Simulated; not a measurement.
## Collinear magnetic orders of Mn3Si: cost of one run

PBE; plane-wave spin-polarised DFT, collinear, default PAW files, self-consistent single point. The cell holds 8 atoms.

This order needs a doubled cell of 8 atoms.

Contents of input.yaml:

```yaml
crystal:
  lattice:
    - [2.791201, 0.0, 0.0]
    - [0.0, 5.582402, 0.0]
    - [0.0, 0.0, 5.684334]
  atoms:
    - { symbol: Mn, position: [0.0, 0.0, 0.746551], spin: 3.5 }
    - { symbol: Mn, position: [0.0, 0.5, 0.746551], spin: -3.5 }
    - { symbol: Mn, position: [0.0, 0.0, 0.253449], spin: 3.5 }
    - { symbol: Mn, position: [0.0, 0.5, 0.253449], spin: -3.5 }
    - { symbol: Mn, position: [0.5, 0.25, 0.0], spin: 3.5 }
    - { symbol: Mn, position: [0.5, 0.75, 0.0], spin: -3.5 }
    - { symbol: Si, position: [0.5, 0.25, 0.5] }
    - { symbol: Si, position: [0.5, 0.75, 0.5] }
magnetization:
  spin_polarized: true
kpoints:
  mp_grid: { grid: [14, 7, 8] }
hamiltonian:
  xc: pbe
scf:
  occupations: { method: fermi_dirac, width: 0.15 }
  lower_state_search: "off"
checkpoint:
  write: ground.run
  compress: false
  write_wavefunctions: false
  write_every: 100000
```

Run with:

```
$ dft run input.yaml --threads 2 --pin off --max-ram 5120MiB --backend cpu --events-out ev --progress --plain --runs-dir out
```

The cutoff in use is 420 eV. For reference, a run of the same kind (4 atoms, 180 k-points, 36 bands, 879 plane waves and two spins; 24 SCF cycles) took 29 s and 0.69 GiB on the same hardware.

Q: Estimate wall time and peak memory on 2 threads of Arm Neoverse V2, shared host.

A cutoff of 420 eV is a sphere of radius 10.5 Å⁻¹, so a cell of 89 Å³ holds about V·G³/6π² = 1,731 plane waves. Symmetry cuts the 14×7×8 mesh from 784 to 160 points. The run has 160 k-points, 73 bands, 1,737 plane waves and two spins. Taking the work of a cycle as k-points × spins × bands × plane waves, that is 3.6 times the reference, or 1.7 min at the reference's 24 cycles. The run needed 17 SCF cycles, which makes it about 72 s. One copy of the wavefunctions takes 0.6 GiB at 16 bytes a coefficient, against 0.17 GiB in the reference; grids, projectors and work arrays come on top. Measured: about 75 s, with a peak of 1.3 GiB. The estimate holds within 25 %.

[Logs and program files are shortened in this print: banners, set-up blocks, solver, clock and traceback lines can be left out without a mark of their own.]

[Logs are printed without paths, hosts, clocks, repeated set-up lines and the standing remarks that a program may print on its own settings, such as how far it seeks lower states.]

[Hosts, paths, dates, database ids (printed as entryN), source tags and the programs' standing remarks are cut or masked in the printed files.]

[Where a cell is said to come from a database of computed structures, the database is the Materials Project.]
